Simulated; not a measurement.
## Mo (Im-3m, 1 atom in the cell): vibrational entropy S against temperature, fitted and tested on a withheld row

System: Mo (Im-3m, 1 atom in the cell), 1 Mo in the cell. Cell as run: a = 2.711, b = 2.711, c = 2.711 Å, angles 109.5, 109.5, 109.5°, 1 atoms. From the study “Mo (Im-3m, 1 atom in the cell): phonons and vibrational spectra”.

Method: DFT PBEsol, scalar-relativistic, plane waves, PAW. Settings shared by all rows: cutoff 420 eV, 20×20×20 k-mesh, 4×4×4 q-mesh, Methfessel-Paxton occupations, smearing width 0.2 eV. The program's warnings: eigensolver not converged. A phonon run warned that its eigensolver left some bands unconverged in a pass. These are harmonic frequencies at zero temperature: anharmonic shifts, linewidths and thermal expansion are left out.

Harmonic thermodynamic functions per atom, from the density of states. Interpolated from a 4×4×4 q mesh.

Results; the value marked ? is withheld:

```csv
temperature (K),vibrational entropy S (J/mol-atom/K)
0,0.00
50,1.16
100,6.97
200,19.34
300,28.37
400,35.15
500,40.52
600,?
700,48.75
800,52.04
900,54.95
1000,57.56
```

Fit the rows given and predict the vibrational entropy S at temperature = 600 K.

**Law.** At high temperature the harmonic entropy is S = 3R [ln(T/θ₀) + 1] + b/T², with kθ₀ the geometric mean of ħω, so S − 3R ln T is a straight line in 1/T² (3R = 24.943 J/(mol K), T in K). Only rows from 300 K up are used. In symbols, S − 3R ln T = c0 + c1 (10⁴/T²), with vibrational entropy S in J/mol-atom/K.

**Fit.** Least squares on 7 rows: the means are 0.0388556 for 10⁴/T² and -114.502 for S − 3R ln T; the sums about the means are Sxx = 0.00819644 and Sxy = 0.0684519. So c1 = Sxy/Sxx = 8.3514 and c0 = -114.502 − c1 × 0.0388556 = -114.826.

```csv
temperature (K),10⁴/T²,S − 3R ln T,computed,fit,computed − fit
300,0.11111,-113.9017,28.37,28.374,-0.004
400,0.0625,-114.2975,35.15,35.143,0.007
500,0.04,-114.4935,40.52,40.522,-0.002
700,0.020408,-114.6562,48.75,48.751,-0.001
800,0.015625,-114.6969,52.04,52.041,-0.001
900,0.012346,-114.7249,54.95,54.952,-0.002
1000,0.01,-114.7429,57.56,57.560,0.000
```

The intercept is 3R (1 − ln θ₀), so θ₀ = exp(1 − c0/3R) = 271 K, or 189 cm⁻¹.

**Prediction.** At temperature = 600 K, 10⁴/T² = 0.027778, the fit gives S − 3R ln T = -114.5940, so the law predicts 44.967 J/mol-atom/K. The computed value is 44.97 J/mol-atom/K, within one unit of its last digit of the prediction. The row lies between fitted rows, so this is an interpolation.

Cost of the run (DFPT phonons, PBEsol, Mo, 1 atom, k-mesh 20×20×20, cutoff 420 eV, q-mesh 4×4×4): 100 s of wall time on 4 threads of Arm Neoverse V2, shared host.

[Logs are printed without paths, hosts, clocks, repeated set-up lines and the standing remarks that a program may print on its own settings, such as how far it seeks lower states.]

[Hosts, paths, dates, database ids (printed as entryN), source tags and the programs' standing remarks are cut or masked in the printed files.]
